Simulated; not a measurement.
Entries from a set of simulations; values are calculated unless marked as measured.

```json
{"subject": "LuNi3: which magnetic order is lowest", "lattice_ang": [[3.7901, 0.0, 0.0], [0.0, 3.7901, 0.0], [0.0, 0.0, 3.7901]], "atoms": [["Lu", 0.0, 0.0, 0.0], ["Ni", 0.0, 0.5, 0.5], ["Ni", 0.5, 0.0, 0.5], ["Ni", 0.5, 0.5, 0.0]], "method": "PBEsol; plane-wave spin-polarised DFT, collinear, PAW, self-consistent single point; PAW set soft_1 (and 1 further level or step)", "program": "unnamed code", "settings_of_one_run": "cutoff 420 eV, 10×10×10 k-mesh, Fermi-Dirac occupations, smearing width 0.1 eV, search for lower states off, start orbitals atoms, PAW set soft 1", "cost": "2 runs, 23 s in all on 4 threads of Intel Xeon Platinum 8488C (Sapphire Rapids), shared host (the runs of this entry)", "notes": "The program’s warnings: seeded moment not kept. Functional: PBEsol. The cell is a computed entry of a database, at its computed volume; whether it is the phase that this substance takes at low temperature was not checked, so the results belong to this structure alone. The program’s own search for lower states was off in the run that this rests on.", "results": {"lowest_state_found": "non-magnetic", "starts_that_kept_a_moment": "0 of 2"}}
```

[Logs and program files are shortened in this print: banners, set-up blocks, solver, clock and traceback lines can be left out without a mark of their own.]

[Logs are printed without paths, hosts, clocks, repeated set-up lines and the standing remarks that a program may print on its own settings, such as how far it seeks lower states.]

[Hosts, paths, dates, database ids (printed as entryN), source tags and the programs' standing remarks are cut or masked in the printed files.]

[Where a cell is said to come from a database of computed structures, the database is the Materials Project.]
